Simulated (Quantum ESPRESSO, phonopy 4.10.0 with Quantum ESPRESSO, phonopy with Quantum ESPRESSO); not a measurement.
# GdP (Fm-3m): linear response and finite displacements, part 3 of 3

Aim: phonons of GdP (Fm-3m) by perturbation theory and by displaced supercells.

Quantum ESPRESSO 7.5; DFT PBEsol, scalar-relativistic, plane waves, PseudoDojo norm-conserving, 4f in core pseudopotentials.

So far, highest frequency (cm⁻¹): step 7 (interpolated phonon bands) 308. The relaxed cell has a = 5.646 Å (conventional setting).

## (9) Modes with the sum rule

A rigid shift of the crystal must cost nothing, but grids and finite bases break this; the acoustic sum rule is imposed before the matrix is diagonalised again.

The input, dynmat.in:

```
&INPUT
  fildyn = 'x.dyn1'
  asr    = 'simple'
/
```

Launch:

```
$ dynmat.x -in dynmat.in > dynmat.out
```

Numbers of over 12 decimals in the logs are rounded to 6 here.

The log of the run:

```text
[banner, memory and clock lines left out]
Program DYNMAT v.7.5

     Reading Dynamical Matrix from file x.dyn1
     ...Force constants read
     ...epsilon and Z* not read (not found on file)
     A direction for q was not specified:TO-LO splitting will be absent

     Polarizability (A^3 units)
     multiply by 1.000000 for Clausius-Mossotti correction
         0.000000    0.000000    0.000000
         0.000000    0.000000    0.000000
         0.000000    0.000000    0.000000

     IR activities are in (D/A)^2/amu units

# mode   [cm-1]    [THz]      IR
    1     -0.00   -0.0000    0.0000
    2     -0.00   -0.0000    0.0000
    3     -0.00   -0.0000    0.0000
    4    233.61    7.0034    0.0000
    5    233.61    7.0034    0.0000
    6    233.61    7.0034    0.0000
```

Wall time 0.45 s (1 thread of Arm Neoverse V1, shared host).

Read from the output:

```yaml
highest_optical_zone_centre_mode_no_lo_to_term: 233.6 cm⁻¹
lowest_optical_zone_centre_mode: 233.6 cm⁻¹
```

Zone-centre frequencies as printed; negative means imaginary. Modes:

```csv
mode,frequency (cm⁻¹)
1,0
2,0
3,0
4,233.6
5,233.6
6,233.6
```

The rule moves no optical mode by more than 0.2 cm⁻¹.

## (10) Sum rules set otherwise: a sum rule for molecules or wires on a crystal

This rule also removes rotations, which suits wires and not a crystal; it is tried to see the harm.

The input, dynmat.in:

```
&INPUT
  fildyn = 'x.dyn1'
  asr    = 'one-dim'
/
```

Launch:

```
$ dynmat.x -in dynmat.in > dynmat.out
```

The log of the run:

```text
[banner, memory and clock lines left out]
Program DYNMAT v.7.5

     Reading Dynamical Matrix from file x.dyn1
     ...Force constants read
     ...epsilon and Z* not read (not found on file)
asr rotation axis in 1D system=    3
     Acoustic Sum Rule: || Z*(ASR) - Z*(orig)|| =    0.000000E+00
     Acoustic Sum Rule: ||dyn(ASR) - dyn(orig)||=    2.135448E-01
     A direction for q was not specified:TO-LO splitting will be absent

     Polarizability (A^3 units)
     multiply by 1.000000 for Clausius-Mossotti correction
         0.000000    0.000000    0.000000
         0.000000    0.000000    0.000000
         0.000000    0.000000    0.000000

     IR activities are in (D/A)^2/amu units

# mode   [cm-1]    [THz]      IR
    1     -0.00   -0.0000    0.0000
    2      0.00    0.0000    0.0000
    3      0.00    0.0000    0.0000
    4      0.00    0.0000    0.0000
    5    233.49    6.9998    0.0000
    6    233.49    6.9998    0.0000
```

Elapsed: 0.45 s, on 1 thread.

The program raised no error, yet the settings are not those of a careful run.

The fault: a sum rule for molecules or wires on a crystal; 1 optical mode is projected out to zero frequency, as if it were a rotation.

For a crystal the rule has to be 'simple' or 'crystal'.

Zone-centre frequencies as printed; negative means imaginary. Modes:

```csv
mode,frequency (cm⁻¹)
1,0
2,0
3,0
4,0
5,233.5
6,233.5
```

## (11) The dispersion under another sum rule (asr all)

The sum rule corrects the force constants themselves, so it can shift branches at any wavevector, low ones most.

The input, matdyn.in:

```
&INPUT
  asr              = 'all'
  flfrc            = 'x.fc'
  flfrq            = 'x.freq'
  flvec            = 'x.modes'
  q_in_band_form   = .true.
  q_in_cryst_coord = .true.
/
8
  0.0000000   0.0000000   0.0000000   8  ! GAMMA
 -0.0000000   0.5000000   0.5000000   8  ! X
 -0.0000000   0.6250000   0.3750000   1  ! U
 -0.3750000   0.3750000   0.0000000   8  ! K
  0.0000000   0.0000000   0.0000000   8  ! GAMMA
 -0.0000000   0.5000000   0.0000000   8  ! L
 -0.2500000   0.5000000   0.2500000   8  ! W
 -0.0000000   0.5000000   0.5000000   1  ! X
```

Launch:

```
$ matdyn.x -in matdyn.in > matdyn.out
```

The log of the run:

```text
[banner, memory and clock lines left out]
Program MATDYN v.7.5

 mass for atomic type   1 not given; uses mass from file x.fc
 mass for atomic type   2 not given; uses mass from file x.fc
 Norm of the difference between old and new effective charges:    0.000000

 Huang before:    1   1   1   2,   residual stress:   0.000000
 Huang before:    1   1   1   3,   residual stress:  -0.000000
 Huang before:    1   1   2   2,   residual stress:  -0.000000
 Huang before:    1   1   2   3,   residual stress:  -0.000000
 Huang before:    1   1   3   3,   residual stress:  -0.000000
 Huang before:    1   2   1   3,   residual stress:   0.000000
 Huang before:    1   2   2   2,   residual stress:  -0.000000
 Huang before:    1   2   2   3,   residual stress:   0.000000
 Huang before:    1   2   3   3,   residual stress:  -0.000000
 Huang before:    1   3   2   2,   residual stress:   0.000000
 Huang before:    1   3   2   3,   residual stress:   0.000000
 Huang before:    1   3   3   3,   residual stress:   0.000000
 Huang before:    2   2   2   3,   residual stress:  -0.000000
 Huang before:    2   2   3   3,   residual stress:  -0.000000
 Huang before:    2   3   3   3,   residual stress:   0.000000

 Norm of the difference between old and new force-constants:   0.000138309

     Message from routine matdyn:
     Z* not found in file x.fc, TO-LO splitting at q=0 will be absent!
     Message from routine matdyn:
     Z* not found in file x.fc, TO-LO splitting at q=0 will be absent!

Note: The following floating-point exceptions are signalling: IEEE_UNDERFLOW_FLAG

   You are using asr="all", please consider citing C. Lin, S. Ponc\'e and N. Marzari, npj Comput Mater 8, 236 (2022).
```

Run time: 0.46 s. Hardware: 1 thread.

At the labelled points the branches move by no more than 0.3 cm⁻¹.

## (12) Forces on displaced supercells

Forces on all atoms of a supercell with one atom moved give a row of the force constants; symmetry keeps the number of cells small.

phonopy's generate_displacements, with the cell and distance of the script printed below, gave the displaced supercells; each was written as a pw.x input.

The input, disp-001.in:

```
&CONTROL
  calculation = 'scf'
  prefix      = 'x'
  outdir      = './tmp'
  pseudo_dir  = './pseudo'
  tprnfor     = .true.
/
&SYSTEM
  ibrav       = 0
  nat         = 16
  ntyp        = 2
  ecutwfc     = 44.0
  input_dft   = 'pbesol'
  occupations = 'smearing'
  smearing    = 'mv'
  degauss     = 0.02
/
&ELECTRONS
  conv_thr         = 1.0d-10
  mixing_beta      = 0.7
  electron_maxstep = 100
/
ATOMIC_SPECIES
 Gd    157.2500  Gd.upf
 P      30.9738  P.upf
CELL_PARAMETERS angstrom
    -5.646181938    0.000000000    5.646181938
     0.000000000    5.646181938    5.646181938
    -5.646181938    5.646181938    0.000000000
ATOMIC_POSITIONS crystal
 Gd     0.001252363   0.000000000   0.000000000
 Gd     0.500000000   0.000000000   0.000000000
 Gd     0.000000000   0.500000000   0.000000000
 Gd     0.500000000   0.500000000   0.000000000
 Gd     0.000000000   0.000000000   0.500000000
 Gd     0.500000000   0.000000000   0.500000000
 Gd     0.000000000   0.500000000   0.500000000
 Gd     0.500000000   0.500000000   0.500000000
 P      0.250000000   0.250000000   0.250000000
 P      0.750000000   0.250000000   0.250000000
 P      0.250000000   0.750000000   0.250000000
 P      0.750000000   0.750000000   0.250000000
 P      0.250000000   0.250000000   0.750000000
 P      0.750000000   0.250000000   0.750000000
 P      0.250000000   0.750000000   0.750000000
 P      0.750000000   0.750000000   0.750000000
K_POINTS automatic
 5 5 5 0 0 0
```

Launch:

```
$ OMP_NUM_THREADS=1 pw.x -in disp-001.in > disp-001.out
```

The log of the run:

```text
[banners, grids, parts of the stress and lines that vanish by symmetry left out]
[banner, memory and clock lines left out]
Program PWSCF v.7.5

[...]
Exchange-correlation= PBESOL
                           (   1   4  10   8   0   0   0)
[...]
kinetic-energy cutoff     =      44.0000  Ry
     charge density cutoff     =     176.0000  Ry
     scf convergence threshold =      1.0E-10
[...]
Exchange-correlation= PBESOL
                           (   1   4  10   8   0   0   0)
[...]
4 Sym. Ops. (no inversion) found
[...]
number of k points=    27  Marzari-Vanderbilt smearing, width (Ry)=  0.0200
[...]
c_bands:  1 eigenvalues not converged
[...]
c_bands:  1 eigenvalues not converged
[...]
c_bands:  1 eigenvalues not converged
[...]
End of self-consistent calculation
[...]
the Fermi energy is     9.9888 ev
!    total energy              =    -776.89043547 Ry
[...]
convergence has been achieved in  18 iterations
[...]
atom    1 type  1   force =     0.00235412   -0.00000000   -0.00235412
     atom    2 type  1   force =    -0.00058565    0.00000000    0.00058565
     atom    3 type  1   force =     0.00002624    0.00042161    0.00016400
     atom    4 type  1   force =    -0.00016400   -0.00042161   -0.00002624
     atom    5 type  1   force =    -0.00016400    0.00042161   -0.00002624
     atom    6 type  1   force =     0.00002624   -0.00042161    0.00016400
     atom    7 type  1   force =     0.00025765    0.00000000   -0.00025765
     atom    8 type  1   force =    -0.00032218   -0.00000000    0.00032218
     atom    9 type  2   force =    -0.00006687    0.00000036    0.00006687
     atom   10 type  2   force =    -0.00006308   -0.00000133    0.00006308
     atom   11 type  2   force =    -0.00053307    0.00000000    0.00006271
     atom   12 type  2   force =    -0.00006349    0.00000000    0.00050925
     atom   13 type  2   force =    -0.00006271    0.00000000    0.00053307
     atom   14 type  2   force =    -0.00050925   -0.00000000    0.00006349
     atom   15 type  2   force =    -0.00006308    0.00000133    0.00006308
     atom   16 type  2   force =    -0.00006687   -0.00000036    0.00006687
     Total force =     0.003751     Total SCF correction =     0.000001

     XML data file, charge density, pseudopotentials, collected wavefunctions
```

Wall time 21 min (1 thread).

## (13) Displaced cells

disp-002.in, as its differences from disp-001.in of step 12:

```diff
@@ -30,3 +30,3 @@
 ATOMIC_POSITIONS crystal
- Gd     0.001252363   0.000000000   0.000000000
+ Gd     0.000000000   0.000000000   0.000000000
  Gd     0.500000000   0.000000000   0.000000000
@@ -38,3 +38,3 @@
  Gd     0.500000000   0.500000000   0.500000000
- P      0.250000000   0.250000000   0.250000000
+ P      0.251252363   0.250000000   0.250000000
  P      0.750000000   0.250000000   0.250000000
```

Launch:

```
$ OMP_NUM_THREADS=1 pw.x -in disp-002.in > disp-002.out
```

The log of the run:

```text
[banners, grids, parts of the stress and lines that vanish by symmetry left out]
[banner, memory and clock lines left out]
Program PWSCF v.7.5

[...]
Exchange-correlation= PBESOL
                           (   1   4  10   8   0   0   0)
[...]
kinetic-energy cutoff     =      44.0000  Ry
     charge density cutoff     =     176.0000  Ry
     scf convergence threshold =      1.0E-10
[...]
Exchange-correlation= PBESOL
                           (   1   4  10   8   0   0   0)
[...]
4 Sym. Ops. (no inversion) found ( 2 have fractional translation)
[...]
number of k points=    27  Marzari-Vanderbilt smearing, width (Ry)=  0.0200
[...]
c_bands:  2 eigenvalues not converged
[...]
c_bands:  2 eigenvalues not converged
[...]
c_bands:  1 eigenvalues not converged
[...]
atom    3 type  1   force =    -0.00050892    0.00000000    0.00006435
     atom    4 type  1   force =    -0.00006196   -0.00000000    0.00053328
     atom    5 type  1   force =    -0.00006435   -0.00000000    0.00050892
     atom    6 type  1   force =    -0.00053328    0.00000000    0.00006196
     atom    7 type  1   force =    -0.00006319   -0.00000076    0.00006319
     atom    8 type  1   force =    -0.00006678    0.00000015    0.00006678
     atom    9 type  2   force =     0.00207393    0.00000000   -0.00207393
     atom   10 type  2   force =    -0.00025799   -0.00000000    0.00025799
     atom   11 type  2   force =     0.00004487    0.00015035    0.00010765
     atom   12 type  2   force =    -0.00010765   -0.00015035   -0.00004487
     atom   13 type  2   force =    -0.00010765    0.00015035   -0.00004487
     atom   14 type  2   force =     0.00004487   -0.00015035    0.00010765
     atom   15 type  2   force =     0.00004270   -0.00000000   -0.00004270
     atom   16 type  2   force =    -0.00030464   -0.00000000    0.00030464
     Total force =     0.003195     Total SCF correction =     0.000005

     XML data file, charge density, pseudopotentials, collected wavefunctions


[key lines of the parts left out:]
!    total energy              =    -776.89043921 Ry
the Fermi energy is     9.9888 ev
convergence has been achieved in  18 iterations
```

Elapsed: 21 min, on 1 thread.

## (14) Force constants by phonopy

Forces over shifts give the constants, and symmetry fills in the rest; only wavevectors that fit the supercell are exact.

This step: DFT PBEsol, scalar-relativistic, plane waves, PseudoDojo norm-conserving, 4f in core pseudopotentials (phonopy 4.10.0 with Quantum ESPRESSO 7.5).

The input, phonons.py:

```python
import numpy as np
from ase.io import read
from phonopy import Phonopy
from phonopy.structure.atoms import PhonopyAtoms

cell = PhonopyAtoms(symbols=['Gd', 'P'],
                    cell=[[-2.82309097, 0.0, 2.82309097], [0.0, 2.82309097, 2.82309097], [-2.82309097, 2.82309097, 0.0]],
                    scaled_positions=[[0.0, 0.0, 0.0], [0.5, 0.5, 0.5]])
ph = Phonopy(cell, supercell_matrix=np.diag([2, 2, 2]), primitive_matrix=np.eye(3))
ph.generate_displacements(distance=0.01)
n = len(ph.supercells_with_displacements)
print('displaced supercells:', n, 'of', len(ph.supercell), 'atoms')
forces = np.array([read(f'disp-{i + 1:03d}.out', format='espresso-out').get_forces() for i in range(n)])
ph.forces = forces - forces.mean(axis=1, keepdims=True)
ph.produce_force_constants()
ph.symmetrize_force_constants()
ph.run_mesh([2, 2, 2], is_gamma_center=True)
m = ph.get_mesh_dict()
for q, w, f in zip(m['qpoints'], m['weights'], m['frequencies']):
    print('q', np.round(q, 4), 'weight', w, 'THz', np.round(f, 3))
ph.run_mesh([15, 15, 15], is_gamma_center=True)
ph.run_thermal_properties(temperatures=[100, 300, 600, 900], cutoff_frequency=0.05)
for t, F, S, C in zip(*ph.thermal_properties.thermal_properties):
    print(f'T {t:.0f} K  F {F:.3f} kJ/mol  S {S:.3f} J/K/mol  Cv {C:.3f} J/K/mol')
```

Launch:

```
$ python phonons.py
```

The log of the run:

```text
<dir> DeprecationWarning: get_mesh_dict() is deprecated. Use the mesh property to access the Mesh result object; its qpoints, weights, frequencies, eigenvectors, and group_velocities attributes replace the dict keys.
  m = ph.get_mesh_dict()
displaced supercells: 2 of 16 atoms
q [0. 0. 0.] weight 1 THz [0.    0.    0.    7.004 7.004 7.004]
q [-0.5  0.   0. ] weight 4 THz [3.219 3.219 4.965 7.721 7.721 9.246]
q [-0.5 -0.5  0. ] weight 3 THz [2.805 2.805 3.587 7.177 7.177 8.265]
T 100 K  F 5.981 kJ/mol  S 19.420 J/K/mol  Cv 28.889 J/K/mol
T 300 K  F -2.700 kJ/mol  S 62.665 J/K/mol  Cv 46.262 J/K/mol
T 600 K  F -27.003 kJ/mol  S 95.848 J/K/mol  Cv 48.928 J/K/mol
T 900 K  F -58.948 kJ/mol  S 115.806 J/K/mol  Cv 49.452 J/K/mol
```

This step gave:

| Quantity | Value |
| --- | --- |
| mean frequency | 185.6 cm⁻¹ |
| logarithmic mean frequency | 167.5 cm⁻¹ |
| lowest mode on the q mesh (acoustic ones at the zone centre apart) | 93.56 cm⁻¹ |
| zero-point energy per atom | 34.51 meV |
| vibrational entropy at 300 K | 31.35 J/(mol atoms K) |

No LO-TO term; unit eigenvectors of the mass-weighted matrix. Modes at Γ, with each element's share of the kinetic energy:

```csv
mode,frequency (cm⁻¹),symmetry,Gd %,P %
1,0.0,T1u,84,16
2,0.0,T1u,84,16
3,0.0,T1u,84,16
4,233.6,T1u,16,84
5,233.6,T1u,16,84
6,233.6,T1u,16,84
```

Frequencies (cm⁻¹) at each irreducible wavevector; negative means imaginary. Frequencies by wavevector:

```csv
q (fractions),star,mode 1,mode 2,mode 3,mode 4,mode 5,mode 6
0 0 0,1,0,0,0,233.6,233.6,233.6
-0.5 0 0,4,107.4,107.4,165.6,257.6,257.6,308.4
-0.5 -0.5 0,3,93.56,93.56,119.7,239.4,239.4,275.7
```

Phonopy, no LO-TO term. Phonon branches along the path, in cm⁻¹:

```csv
point,branch 1,branch 2,branch 3,branch 4,branch 5,branch 6
Γ,0,0,0,234,234,234
halfway,81,81,119,248,248,257
X,94,94,120,239,239,276
halfway,96,104,120,241,246,276
U,100,120,124,243,262,278
jump to K,100,120,124,243,262,278
halfway,90,93,132,241,260,273
Γ,0,0,0,234,234,234
halfway,81,81,122,244,244,272
L,107,107,166,258,258,308
halfway,105,112,147,250,264,291
W,115,115,118,245,270,270
halfway,102,106,120,242,251,276
X,94,94,120,239,239,276
```

The phonon branches as a text plot (rows in cm⁻¹):

```
    302 |                                      ******
    289 |                                     *      **
    276 |         ***************           **         *** ******
    263 |      ***       *     ***         *     ************
    251 |    ******    ** *****  ***     ** *****  ************
    238 |*****     *******     *************                 ****
    225 |
    212 |
    199 |
    186 |
    173 |
    161 |                                      ******
    148 |                    **               *      **
    135 |                 ***  **            *         **
    122 |      **************    *          *            ********
    109 |     *         *    **            *    ***************
     96 |    *   **************** *           **              ***
     84 |      **                * *      * **
     71 |   * *                   *      * *
     58 |  * *                     **     *
     45 |   *                           **
     32 | **                        *** *
     19 | *                          **
      6 |*                             *
         Γ           X  U|K            Γ         L        W     X
```

The phonon density of states has structure finer than the step of the table below, so its rows give means over 20 cm⁻¹, whole bins alone (the curve runs from -10 to 327 cm⁻¹). Peaks (cm⁻¹: height): Gd 104.5: 0.0969; P 246.5: 0.113, 276.2: 0.0545.

Phonopy on the run's constants, 17x17x17 mesh, Gaussian sigma 2.4 cm-1. Phonon density of states against wavenumber; means over each step; values in 1/cm⁻¹/cell:

```csv
wavenumber (cm⁻¹),Gd,P
0,2.4e-5,5.3e-6
20,2.5e-4,4.7e-5
40,0.00111,1.8e-4
60,0.00384,5.1e-4
80,0.0119,0.00104
100,0.0649,0.00239
120,0.0320,0.00112
140,0.0237,5.2e-4
160,0.00639,8.3e-5
180,6.5e-6,0
200,0,0
220,5.4e-6,3.5e-5
240,0.00260,0.0480
260,0.00227,0.0519
280,9.5e-4,0.0356
300,7.3e-5,0.00845
```

Harmonic thermodynamic functions per atom, summed over the density of states scaled to three modes an atom; melting is ignored. Thermodynamic functions:

```csv
T (K),F_vib (meV/atom),S (J/mol-atom/K),C_V (J/mol-atom/K)
0,34.51,0,0
50,34.15,2.662,6.242
100,30.98,9.727,14.45
200,14.01,22.32,21.19
300,-14.04,31.35,23.13
400,-50.2,38.12,23.89
500,-92.6,43.5,24.26
600,-140.1,47.95,24.47
700,-191.8,51.73,24.59
800,-247.1,55.02,24.67
900,-305.7,57.92,24.73
1000,-367.1,60.53,24.77
```

The path and the densities of states were interpolated afterwards from the same force constants.

## (15) The two compared: QE ph.x and QE displaced cells

Worked out from the results:

* root-mean-square difference: 0.17 cm⁻¹
* largest difference: 0.22 cm⁻¹
* root-mean-square difference on the path: 0 cm⁻¹
* largest difference on the path: 0.1 cm⁻¹

The 12 of 15 modes that differ most. Frequencies side by side:

```csv
q (reciprocal lattice),mode,QE ph.x (cm⁻¹),QE displaced cells (cm⁻¹)
0 0 0,4,233.4,233.6
0 0 0,5,233.4,233.6
0 0 0,6,233.4,233.6
0 0 -0.5,4,257.3,257.6
0 0 -0.5,5,257.3,257.6
0 0 -0.5,6,308.3,308.4
0 -0.5 -0.5,1,93.43,93.56
0 -0.5 -0.5,2,93.43,93.56
0 -0.5 -0.5,3,119.6,119.7
0 -0.5 -0.5,4,239.2,239.4
0 -0.5 -0.5,5,239.2,239.4
0 -0.5 -0.5,6,275.5,275.7
```

The two runs side by side. Further quantities:

```csv
quantity,QE ph.x,QE displaced cells
"CPU time (s, shared host)",980,2500
```

The interpolated bands of the two lie on top of each other.

At the solved wavevectors the largest difference (acoustic modes at Γ apart) is 0.07 % of the highest mode.

## (16) Outcome

| Item | Value |
| --- | --- |
| space group after relaxation | Fm-3m |
| volume per atom | 22.5 Å³ |
| highest optical zone-centre mode (no LO-TO term) | 233.6 cm⁻¹ |
| q mesh | 2×2×2 |
| lowest mode on the q mesh (acoustic ones at the zone centre apart) | 93.4 cm⁻¹ |
| zero-point energy per atom | 34.5 meV |
| heat capacity at 300 K | 23.1 J/(mol atoms K) |
| vibrational entropy at 300 K | 31.3 J/(mol atoms K) |
| imaginary modes on the q mesh | none |

**Reading.** QE ph.x and QE displaced cells agree to 0.22 cm⁻¹ (0.07 % of the highest mode compared) on all solved modes but the acoustic ones at Γ, without the LO-TO term. GdP (Fm-3m) is dynamically stable on the 2×2×2 mesh; its spectrum reaches 308 cm⁻¹. At the PBEsol level the optical modes of GdP (Fm-3m) at the zone centre lie at 234 cm⁻¹. QE ph.x took 2.6 times less CPU time on a shared host, ground state included. These are harmonic frequencies at zero temperature: anharmonic shifts and linewidths and thermal expansion are left out. Spin-orbit coupling is left out, which can matter for the heavy elements here. In a metal the frequencies hang on the k mesh and the smearing, most of all near Kohn anomalies. The 4f electrons are frozen in the core as for a trivalent ion, in files made for PBE, so their moments and any magnetic order are left out. The relaxation ran at 44 Ry, under the 52 Ry recommended for these files; the stress of so short a basis can leave the cell about one per cent too small. The q mesh stands for a supercell only 8.0 Å across, so branches between the solved wavevectors are rough. The structure comes from a database and need not be the phase that is stable at ambient conditions.

[Host names and launcher messages were left out of these logs when they were recorded.]

[Logs are printed without paths, hosts, clocks, repeated set-up lines and the standing remarks that a program may print on its own settings, such as how far it seeks lower states.]

[Hosts, paths, dates, database ids (printed as entryN), source tags and the programs' standing remarks are cut or masked in the printed files.]
